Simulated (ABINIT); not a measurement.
# A GW chain in ABINIT: RbH (Fm-3m), part 2 of 3

Wanted: ground state, empty states, screening and self-energy for RbH (Fm-3m).

ABINIT 10.8.3; LDA and many-body steps on it, plane waves. Known limits of the many-body steps: not at the basis limit; no spin-orbit coupling.

So far. Step 2 (Ground state): The gap is direct, at (0.500, 0.000, 0.000).

The database entry behind the starting cell differs from later determinations by our own check (0.1 to 0.3 % short, probably kX units), so it need not match the best structure at ambient conditions.

## Step 3: Bands along the symmetry lines

Level of this step: DFT, LDA, plane waves, norm-conserving pseudopotentials (ABINIT).

Levels along a band path, at the cheap level, show where the edges lie and whether the meshes to come will hold them.

The input, run.abi:

```
acell 3*1.0 Angstrom
rprim 
  0.000000000000 3.018500000000 3.018500000000
  3.018500000000 0.000000000000 3.018500000000
  3.018500000000 3.018500000000 0.000000000000
ntypat 2
znucl 37 1
natom 2
typat 1 2
xred 
  0.000000000000 0.000000000000 0.000000000000
  0.500000000000 0.500000000000 0.500000000000
pp_dirpath "pseudos"
pseudos "Rb.upf, H.upf"
ecut 31
iscf -2
irdden 1
kptopt 0
nkpt 50
kpt 
  0.00000000 0.00000000 0.00000000
  0.06250000 0.00000000 0.06250000
  0.12500000 0.00000000 0.12500000
  0.18750000 0.00000000 0.18750000
  0.25000000 0.00000000 0.25000000
  0.31250000 0.00000000 0.31250000
  0.37500000 0.00000000 0.37500000
  0.43750000 0.00000000 0.43750000
  0.50000000 0.00000000 0.50000000
  0.51562500 0.03125000 0.51562500
  0.53125000 0.06250000 0.53125000
  0.54687500 0.09375000 0.54687500
  0.56250000 0.12500000 0.56250000
  0.57812500 0.15625000 0.57812500
  0.59375000 0.18750000 0.59375000
  0.60937500 0.21875000 0.60937500
  0.62500000 0.25000000 0.62500000
  0.37500000 0.37500000 0.75000000
  0.32812500 0.32812500 0.65625000
  0.28125000 0.28125000 0.56250000
  0.23437500 0.23437500 0.46875000
  0.18750000 0.18750000 0.37500000
  0.14062500 0.14062500 0.28125000
  0.09375000 0.09375000 0.18750000
  0.04687500 0.04687500 0.09375000
  0.00000000 0.00000000 0.00000000
  0.06250000 0.06250000 0.06250000
  0.12500000 0.12500000 0.12500000
  0.18750000 0.18750000 0.18750000
  0.25000000 0.25000000 0.25000000
  0.31250000 0.31250000 0.31250000
  0.37500000 0.37500000 0.37500000
  0.43750000 0.43750000 0.43750000
  0.50000000 0.50000000 0.50000000
  0.50000000 0.46875000 0.53125000
  0.50000000 0.43750000 0.56250000
  0.50000000 0.40625000 0.59375000
  0.50000000 0.37500000 0.62500000
  0.50000000 0.34375000 0.65625000
  0.50000000 0.31250000 0.68750000
  0.50000000 0.28125000 0.71875000
  0.50000000 0.25000000 0.75000000
  0.50000000 0.21875000 0.71875000
  0.50000000 0.18750000 0.68750000
  0.50000000 0.15625000 0.65625000
  0.50000000 0.12500000 0.62500000
  0.50000000 0.09375000 0.59375000
  0.50000000 0.06250000 0.56250000
  0.50000000 0.03125000 0.53125000
  0.50000000 0.00000000 0.50000000
istwfk *1
nband 12
nbdbuf 2
tolwfr 1e-08
nstep 40
prtwf 0
prtvol 0
indata_prefix "in"
outdata_prefix "out"
tmpdata_prefix "tmp"
```

The run is started by

```
> OMP_NUM_THREADS=1 mpirun -n 4 abinit run.abi > log
```

Numbers of over 12 decimals in the logs are rounded to 6 here.

Log:

```text
.Version 10.8.3 of ABINIT. v10.8.2 released Aug 2026.

 Symmetries : space group Fm -3 m (#225); Bravais cF (face-center cubic)
[... echo of the input left out ...]
== DATASET  1 ==================================================================
-   mpi_nproc: 4, omp_nthreads: 1 (-1 if OMP is not activated)

--- !DatasetInfo
iteration_state: {dtset: 1, }
dimensions: {natom: 2, nkpt: 50, mband: 12, nsppol: 1, nspinor: 1, nspden: 1, mpw: 3119, }
cutoff_energies: {ecut:  31.0, pawecutdg:  -1.0, }
electrons: {nelect:   1.00000000E+01, charge:   0.00000000E+00, occopt:   1.00000000E+00, tsmear:   1.00000000E-02, }

 Real(R)+Recip(G) space primitive vectors, cartesian coordinates (Bohr,Bohr^-1):
 R(1)=  0.0000000  5.7041383  5.7041383  G(1)= -0.0876557  0.0876557  0.0876557
 R(2)=  5.7041383  0.0000000  5.7041383  G(2)=  0.0876557 -0.0876557  0.0876557
 R(3)=  5.7041383  5.7041383  0.0000000  G(3)=  0.0876557  0.0876557 -0.0876557
 Unit cell volume ucvol=  3.7119331E+02 bohr^3
 Angles (23,13,12)=  6.00000000E+01  6.00000000E+01  6.00000000E+01 degrees

 getcut: wavevector=  0.0000  0.0000  0.0000  ngfft=  45  45  45
         ecut(hartree)=     31.000   => boxcut(ratio)=   2.17621

--- Pseudopotential description ------------------------------------------------
- Rb Generated using ONCVPSP code by D. R. Hamann
- 37.00000   9.00000  180309                  znucl, zion, pspdat
12 -1012 2 -1 2226                            pspcod,pspxc,lmax,lloc,mmax
     nproj     2     2     2
  pspatm : epsatm=   34.43095479
         --- l  ekb(1:nproj) -->
             0    9.016699   -0.508289
             1    3.217695   -0.387021
             2    1.152608   -1.054299
 pspatm: atomic psp has been read  and splines computed

- H Generated using ONCVPSP code by D. R. Hamann
-  1.00000   1.00000  180309                  znucl, zion, pspdat
12 -1012 1 -1 1180                            pspcod,pspxc,lmax,lloc,mmax
     nproj     2     1     0
  pspatm : epsatm=    0.35439867
         --- l  ekb(1:nproj) -->
[...]
1   -0.275071
 pspatm: atomic psp has been read  and splines computed

--------------------------------------------------------------------------------

================================================================================
 prteigrs : about to open file out_EIG
 Non-SCF case, kpt    1 (  0.00000  0.00000  0.00000), residuals and eigenvalues=
  6.98E-09  1.85E-09  2.81E-09  6.75E-09  3.07E-09  3.07E-09  9.18E-10  4.59E-09
  4.73E-09  6.55E-09  7.11E-08  1.44E-06
 -9.8069E-01 -3.8849E-01 -3.8849E-01 -3.8849E-01 -9.3776E-02  2.2017E-01
  2.2210E-01  2.2210E-01  2.2210E-01  2.9067E-01  2.9067E-01  3.6560E-01
 Non-SCF case, kpt    2 (  0.06250  0.00000  0.06250), residuals and eigenvalues=
  3.34E-09  3.70E-09  1.19E-09  1.85E-09  6.72E-09  7.68E-09  1.16E-09  1.03E-09
  4.16E-09  5.55E-09  1.20E-08  4.05E-06
 -9.8062E-01 -3.8929E-01 -3.8873E-01 -3.8873E-01 -9.0880E-02  2.1406E-01
[...]
Non-SCF case, kpt    3 (  0.12500  0.00000  0.12500), residuals and eigenvalues=
  1.13E-09  3.39E-09  1.78E-09  4.11E-09  2.25E-09  7.87E-09  1.00E-09  3.75E-09
  9.34E-09  1.68E-09  1.79E-08  7.59E-05
[...]
Non-SCF case, kpt   49 (  0.50000  0.03125  0.53125), residuals and eigenvalues=
[...]
Non-SCF case, kpt   50 (  0.50000  0.00000  0.50000), residuals and eigenvalues=
[...]
-9.7879E-01 -4.0498E-01 -3.9468E-01 -3.9468E-01 -4.8369E-02  1.3536E-01
  1.6599E-01  2.9820E-01  2.9820E-01  3.0906E-01  3.4414E-01  3.6300E-01

--- !ResultsGS
iteration_state: {dtset: 1, }
comment   : Summary of ground state results
lattice_vectors:
- [  0.0000000,   5.7041383,   5.7041383, ]
- [  5.7041383,   0.0000000,   5.7041383, ]
- [  5.7041383,   5.7041383,   0.0000000, ]
lattice_lengths: [   8.06687,    8.06687,    8.06687, ]
lattice_angles: [ 60.000,  60.000,  60.000, ] # degrees, (23, 13, 12)
lattice_volume:   3.7119331E+02
convergence: {deltae:  0.000E+00, res2:  0.000E+00, residm:  9.927E-09, diffor:  0.000E+00, }
etotal    :  -2.76958452E+01
entropy   :   0.00000000E+00
fermie    :  -2.02276083E-02
cartesian_stress_tensor: null
pressure_GPa: null
xred      :
- [  0.0000E+00,   0.0000E+00,   0.0000E+00, Rb]
- [  5.0000E-01,   5.0000E-01,   5.0000E-01,  H]
cartesian_forces: null
force_length_stats: {min: null, max: null, mean: null, }

 Integrated electronic density in atomic spheres:
 ------------------------------------------------
 Atom  Sphere_radius  Integrated_density
[...]
================================================================================

 ----iterations are completed or convergence reached----

 Mean square residual over all n,k,spin=   43.950E-10; max=  99.266E-10
 reduced coordinates (array xred) for    2 atoms
       0.000000000000      0.000000000000      0.000000000000
       0.500000000000      0.500000000000      0.500000000000

 cartesian coordinates (angstrom) at end:
[...]
length scales=  1.889726125908  1.889726125908  1.889726125908 bohr
              =  1.000000000000  1.000000000000  1.000000000000 angstroms
 prteigrs : about to open file out_EIG
 Eigenvalues (hartree) for nkpt=  50  k points:
 kpt#   1, nband= 12, wtk=  1.00000, kpt=  0.0000  0.0000  0.0000 (reduced coord)
[...]
kpt#   2, nband= 12, wtk=  1.00000, kpt=  0.0625  0.0000  0.0625 (reduced coord)
[...]
kpt#   3, nband= 12, wtk=  1.00000, kpt=  0.1250  0.0000  0.1250 (reduced coord)
[...]
kpt#  49, nband= 12, wtk=  1.00000, kpt=  0.5000  0.0313  0.5313 (reduced coord)
  -0.97879   -0.40489   -0.39478   -0.39471   -0.04792    0.13559    0.16561    0.28333
   0.29900    0.31892    0.35127    0.36297
 kpt#  50, nband= 12, wtk=  1.00000, kpt=  0.5000  0.0000  0.5000 (reduced coord)
  -0.97879   -0.40498   -0.39468   -0.39468   -0.04837    0.13536    0.16599    0.29820
   0.29820    0.30906    0.34414    0.36300

== END DATASET(S) ==============================================================
================================================================================

 -outvars: echo values of variables after computation  --------
            nband          12
             nkpt          50
          spgroup         225
 [... the other variables as echoed above ...]

 Calculation completed.
```

Wall time 12 s (4 MPI ranks of Arm Neoverse V1, shared host); peak memory 0.29 GiB; 46 s of CPU time.

Numbers from this step:

```
gap                        : 2.536 eV
k of the valence top       : 0.5, 0.5, 0.5
k of the conduction bottom : 0.5, 0.5, 0.5
least direct gap           : 2.536 eV
```

The gap is 2.536 eV, as in the run before at this level.

The electronic bands at the labelled points (eV, zero at the top of the highest filled band; v1 is the highest filled band, c1 the lowest empty one):

```
    point      v4      v3      v2     v1    c1    c2    c3    c4
        Γ  -10.02  -10.02  -10.02  -2.00  6.54  6.59  6.59  6.59
  halfway  -10.28  -10.11  -10.11  -1.10  4.71  5.09  7.18  7.18
        X  -10.47  -10.19  -10.19  -0.77  4.23  5.07  8.66  8.66
  halfway  -10.45  -10.23  -10.18  -0.67  4.26  4.99  7.70  8.05
        U  -10.39  -10.31  -10.15  -0.45  4.08  4.83  7.29  7.49
jump to K  -10.39  -10.31  -10.15  -0.45  4.08  4.83  7.29  7.49
  halfway  -10.33  -10.14  -10.05  -0.87  4.24  5.07  6.80  7.49
        Γ  -10.02  -10.02  -10.02  -2.00  6.54  6.59  6.59  6.59
  halfway  -10.29  -10.05  -10.05  -1.16  4.32  6.56  6.56  6.70
        L  -10.54  -10.08  -10.08   0.00  2.54  6.02  6.02  7.68
  halfway  -10.46  -10.21  -10.12  -0.21  3.31  5.10  6.48  8.80
        W  -10.33  -10.33  -10.21  -0.41  4.60  4.60  5.89  9.75
  halfway  -10.43  -10.23  -10.20  -0.60  4.33  4.92  6.77  8.99
        X  -10.47  -10.19  -10.19  -0.77  4.23  5.07  8.66  8.66
```

The electronic bands as a text plot (rows in eV, shown from -8.0 to 7.6 only):

```
    7.3 |     ++++      +++     +++++          ++             +
    6.6 |+++++             ++++++  ++++++++++++      ++++    +
    6.0 |  ++                      +++   ++    ++++++    ++++
    5.3 |    +++     ++         +++        +        +++        ++
    4.7 |     +++++++  +++++++++ ++                    ++++++++
    4.0 |          +++++++++  +++           +           +    ++++
    3.4 |                   ++               +++      ++
    2.7 |                                       ++++++
    2.1 |
    1.4 |
    0.8 |
    0.1 |                                       ******
   -0.5 |         **************             ***      ***********
   -1.2 |    *****              ***         *
   -1.8 |****                      *********
   -2.5 |
   -3.1 |
   -3.8 |
   -4.4 |
   -5.1 |
   -5.7 |
   -6.4 |
   -7.0 |
   -7.7 |
         Γ           X  U|K            Γ         L        W     X
```

## Step 4: Empty states on the mesh, 4×4×4 mesh, 59 bands

The sums over transitions need many empty states on a uniform mesh; this step solves for them.

The input, run.abi:

```
acell 3*1.0 Angstrom
rprim 
  0.000000000000 3.018500000000 3.018500000000
  3.018500000000 0.000000000000 3.018500000000
  3.018500000000 3.018500000000 0.000000000000
ntypat 2
znucl 37 1
natom 2
typat 1 2
xred 
  0.000000000000 0.000000000000 0.000000000000
  0.500000000000 0.500000000000 0.500000000000
pp_dirpath "pseudos"
pseudos "Rb.upf, H.upf"
ecut 31
ngkpt 4 4 4
nshiftk 1
shiftk 0 0 0
kptopt 1
chksymbreak 0
iscf -2
irdden 1
istwfk *1
nband 59
nbdbuf 4
tolwfr 1e-09
nstep 60
prtvol 0
indata_prefix "in"
outdata_prefix "out"
tmpdata_prefix "tmp"
```

Log:

```text
.Version 10.8.3 of ABINIT. v10.8.2 released Aug 2026.

 Symmetries : space group Fm -3 m (#225); Bravais cF (face-center cubic)
[... echo of the input left out ...]
== DATASET  1 ==================================================================
-   mpi_nproc: 4, omp_nthreads: 1 (-1 if OMP is not activated)

--- !DatasetInfo
iteration_state: {dtset: 1, }
dimensions: {natom: 2, nkpt: 8, mband: 59, nsppol: 1, nspinor: 1, nspden: 1, mpw: 3119, }
cutoff_energies: {ecut:  31.0, pawecutdg:  -1.0, }
electrons: {nelect:   1.00000000E+01, charge:   0.00000000E+00, occopt:   1.00000000E+00, tsmear:   1.00000000E-02, }

 Real(R)+Recip(G) space primitive vectors, cartesian coordinates (Bohr,Bohr^-1):
 R(1)=  0.0000000  5.7041383  5.7041383  G(1)= -0.0876557  0.0876557  0.0876557
 R(2)=  5.7041383  0.0000000  5.7041383  G(2)=  0.0876557 -0.0876557  0.0876557
 R(3)=  5.7041383  5.7041383  0.0000000  G(3)=  0.0876557  0.0876557 -0.0876557
 Unit cell volume ucvol=  3.7119331E+02 bohr^3
 Angles (23,13,12)=  6.00000000E+01  6.00000000E+01  6.00000000E+01 degrees

 getcut: wavevector=  0.0000  0.0000  0.0000  ngfft=  45  45  45
         ecut(hartree)=     31.000   => boxcut(ratio)=   2.17621

--- Pseudopotential description ------------------------------------------------
- Rb Generated using ONCVPSP code by D. R. Hamann
- 37.00000   9.00000  180309                  znucl, zion, pspdat
12 -1012 2 -1 2226                            pspcod,pspxc,lmax,lloc,mmax
     nproj     2     2     2
  pspatm : epsatm=   34.43095479
         --- l  ekb(1:nproj) -->
             0    9.016699   -0.508289
             1    3.217695   -0.387021
             2    1.152608   -1.054299
 pspatm: atomic psp has been read  and splines computed

- H Generated using ONCVPSP code by D. R. Hamann
-  1.00000   1.00000  180309                  znucl, zion, pspdat
12 -1012 1 -1 1180                            pspcod,pspxc,lmax,lloc,mmax
     nproj     2     1     0
  pspatm : epsatm=    0.35439867
         --- l  ekb(1:nproj) -->
[...]
1   -0.275071
 pspatm: atomic psp has been read  and splines computed

--------------------------------------------------------------------------------

================================================================================
 prteigrs : about to open file out_EIG
 Non-SCF case, kpt    1 (  0.00000  0.00000  0.00000), residuals and eigenvalues=
  7.40E-10  7.76E-11  4.91E-10  6.02E-10  3.53E-11  2.05E-10  5.21E-11  1.87E-10
  7.05E-10  9.42E-11  3.58E-10  1.56E-10  2.07E-11  4.71E-11  2.15E-10  3.89E-11
  7.61E-11  8.93E-11  4.74E-11  4.40E-11  6.78E-11  5.97E-11  5.04E-10  7.60E-11
[...]
-9.8069E-01 -3.8849E-01 -3.8849E-01 -3.8849E-01 -9.3776E-02  2.2017E-01
  2.2210E-01  2.2210E-01  2.2210E-01  2.9067E-01  2.9067E-01  3.6560E-01
  3.9415E-01  3.9415E-01  3.9415E-01  6.9404E-01  6.9404E-01  6.9404E-01
[...]
1.4561E+00  1.4710E+00  1.4710E+00  1.4710E+00  1.5324E+00  1.5324E+00
  1.5324E+00  1.5661E+00  1.5661E+00  1.6089E+00  1.6188E+00  1.6188E+00
  1.6188E+00  1.6417E+00  1.6417E+00  1.6417E+00  1.6583E+00
 prteigrs : prtvol=0 or 1, do not print more k-points.

--- !ResultsGS
iteration_state: {dtset: 1, }
comment   : Summary of ground state results
lattice_vectors:
- [  0.0000000,   5.7041383,   5.7041383, ]
- [  5.7041383,   0.0000000,   5.7041383, ]
- [  5.7041383,   5.7041383,   0.0000000, ]
lattice_lengths: [   8.06687,    8.06687,    8.06687, ]
lattice_angles: [ 60.000,  60.000,  60.000, ] # degrees, (23, 13, 12)
lattice_volume:   3.7119331E+02
convergence: {deltae:  0.000E+00, res2:  0.000E+00, residm:  9.915E-10, diffor:  0.000E+00, }
etotal    :  -2.76958452E+01
entropy   :   0.00000000E+00
fermie    :  -2.02276083E-02
cartesian_stress_tensor: null
pressure_GPa: null
xred      :
- [  0.0000E+00,   0.0000E+00,   0.0000E+00, Rb]
- [  5.0000E-01,   5.0000E-01,   5.0000E-01,  H]
cartesian_forces: null
force_length_stats: {min: null, max: null, mean: null, }

 Integrated electronic density in atomic spheres:
 ------------------------------------------------
 Atom  Sphere_radius  Integrated_density
[...]
================================================================================

 ----iterations are completed or convergence reached----

 Mean square residual over all n,k,spin=   33.842E-11; max=  99.148E-11
 reduced coordinates (array xred) for    2 atoms
[...]
0.500000000000      0.500000000000      0.500000000000

 cartesian coordinates (angstrom) at end:
    1      0.000000     0.000000     0.000000
    2      3.018500     3.018500     3.018500
 length scales=  1.889726125908  1.889726125908  1.889726125908 bohr
              =  1.000000000000  1.000000000000  1.000000000000 angstroms
 prteigrs : about to open file out_EIG
 Eigenvalues (hartree) for nkpt=   8  k points:
 kpt#   1, nband= 59, wtk=  0.01563, kpt=  0.0000  0.0000  0.0000 (reduced coord)
[...]
1.45611    1.45611    1.45611    1.47099    1.47099    1.47099    1.53245    1.53245
   1.53245    1.56611    1.56611    1.60895    1.61880    1.61880    1.61880    1.64174
   1.64174    1.64174    1.65831
 prteigrs : prtvol=0 or 1, do not print more k-points.

== END DATASET(S) ==============================================================
================================================================================

 -outvars: echo values of variables after computation  --------
            nband          59
             nkpt           8
          spgroup         225
 [... the other variables as echoed above ...]

 Calculation completed.
```

Elapsed: 13 s, on 4 MPI ranks; peak memory 0.29 GiB; 51 s of CPU time.

Numbers from this step:

- gap: 2.536 eV
- k of the valence top: 0.5, 0, 0
- k of the conduction bottom: 0.5, 0, 0
- least direct gap: 2.536 eV
- k points computed: 8
- lowest point of the top converged band, above the valence top: 44.60 eV

On this mesh the gap is 2.536 eV.

## Step 5: Screening, 4×4×4 mesh, 55 bands, screening to 106.1 eV

The RPA dielectric matrix is built and inverted for each q.

This step: RPA screening on LDA, plane waves, norm-conserving pseudopotentials.

Changes to run.abi since step 4:

```diff
@@ -20,10 +20,11 @@
 chksymbreak 0
-iscf -2
-irdden 1
 istwfk *1
-nband 59
-nbdbuf 4
-tolwfr 1e-09
-nstep 60
-prtvol 0
+occopt 1
+irdwfk 1
+optdriver 3
+nband 55
+ecuteps 3.9
+inclvkb 2
+awtr 1
+symchi 1
 indata_prefix "in"
```

Log:

```text
.Version 10.8.3 of ABINIT. v10.8.2 released Aug 2026.

 Symmetries : space group Fm -3 m (#225); Bravais cF (face-center cubic)
[... echo of the input left out ...]
== DATASET  1 ==================================================================
-   mpi_nproc: 4, omp_nthreads: 1 (-1 if OMP is not activated)

--- !DatasetInfo
iteration_state: {dtset: 1, }
dimensions: {natom: 2, nkpt: 8, mband: 55, nsppol: 1, nspinor: 1, nspden: 1, mpw: 3119, }
cutoff_energies: {ecut:  31.0, pawecutdg:  -1.0, }
electrons: {nelect:   1.00000000E+01, charge:   0.00000000E+00, occopt:   1.00000000E+00, tsmear:   1.00000000E-02, }

 SCREENING: Calculation of the susceptibility and dielectric matrices

 Based on a program developped by R.W. Godby, V. Olevano, G. Onida, and L. Reining.
 Incorporated in ABINIT by V. Olevano, G.-M. Rignanese, and M. Torrent.
.Using double precision arithmetic ; gwpc =  8

[... cell and pseudopotentials left out ...]
--------------------------------------------------------------------------------

 ==== K-mesh for the wavefunctions ====
 Number of points in the irreducible wedge :     8
[... list of points left out ...]
 Together with 48 symmetry operations and time-reversal symmetry
 yields    64 points in the full Brillouin Zone.

 ==== Q-mesh for the screening function ====
 Number of points in the irreducible wedge :     8
[... list of points left out ...]
 Together with 48 symmetry operations and time-reversal symmetry
 yields    64 points in the full Brillouin Zone.

 setmesh: FFT mesh size selected  =    27x   27x   27
          total number of points  =        19683

 vcoul_init : cutoff-mode = AUXILIARY_FUNCTION
 q-points for optical limit:   1
     1)      0.000010    0.000020    0.000030

- screening: taking advantage of time-reversal symmetry
- Maximum band index for partially occupied states nbvw = 5
- Remaining bands to be divided among processors   nbcw = 50
- Number of bands treated by each node ~12

 Number of electrons calculated from density =   10.0000; Expected =   10.0000
 average of density, n =  0.026940
 r_s =    2.0694
 omega_plasma =   15.8327 [eV]

 calculating chi0 at frequencies [eV] :
  1    0.000000E+00    0.000000E+00
  2    0.000000E+00    1.583272E+01

--------------------------------------------------------------------------------
  q-point number  1        q = ( 0.000000, 0.000000, 0.000000) [r.l.u.]
--------------------------------------------------------------------------------
[... chi0 elements left out ...]
 For q-point:  0.000010 0.000020 0.000030
  dielectric constant =   2.9019
  dielectric constant without local fields =   3.3185

  Average fulfillment of the sum rule on Im[epsilon] for q-point    1 :     76.01  [%]
[... wings left out ...]
  q-point number  2        q = ( 0.250000, 0.000000, 0.000000) [r.l.u.]
--------------------------------------------------------------------------------
[... chi0 elements left out ...]
  Average fulfillment of the sum rule on Im[epsilon] for q-point    2 :     89.76  [%]

 [... 6 further q-points ...]
```

It took 6.6 s on 4 MPI ranks; peak memory 0.53 GiB; 26 s of CPU time.

Numbers from this step:

```yaml
eps_infinity_with_local_fields_on_this_mesh_along_the_program_s_q_direction: 2.902
the_same_without_local_fields: 3.318
plasma_frequency: 15.83 eV
plane_waves_in_the_screening_matrix: 137
```

Local fields lower ε∞ by 13 %.

(Part 2 of 3 ends here.)

[Paths, hosts, dates, memory and timing lines, banners, echoed tables and standing remarks are left out of the program output.]

[Logs are printed without paths, hosts, clocks, repeated set-up lines and the standing remarks that a program may print on its own settings, such as how far it seeks lower states.]

[Runs of the session that timed out or met a known fault of the program may be left out.]

[Hosts, paths, dates, database ids (printed as entryN), source tags and the programs' standing remarks are cut or masked in the printed files.]

[G0W0 gaps are taken among the corrected bands and points alone; a level outside them can change the order at an edge.]

[Where the unnamed code stands beside ABINIT at settings called matched, ABINIT's density can come from a denser mesh and the files from another edition; pairs whose starting gaps differed by over 0.03 eV were left out, so agreement reads better than it is.]
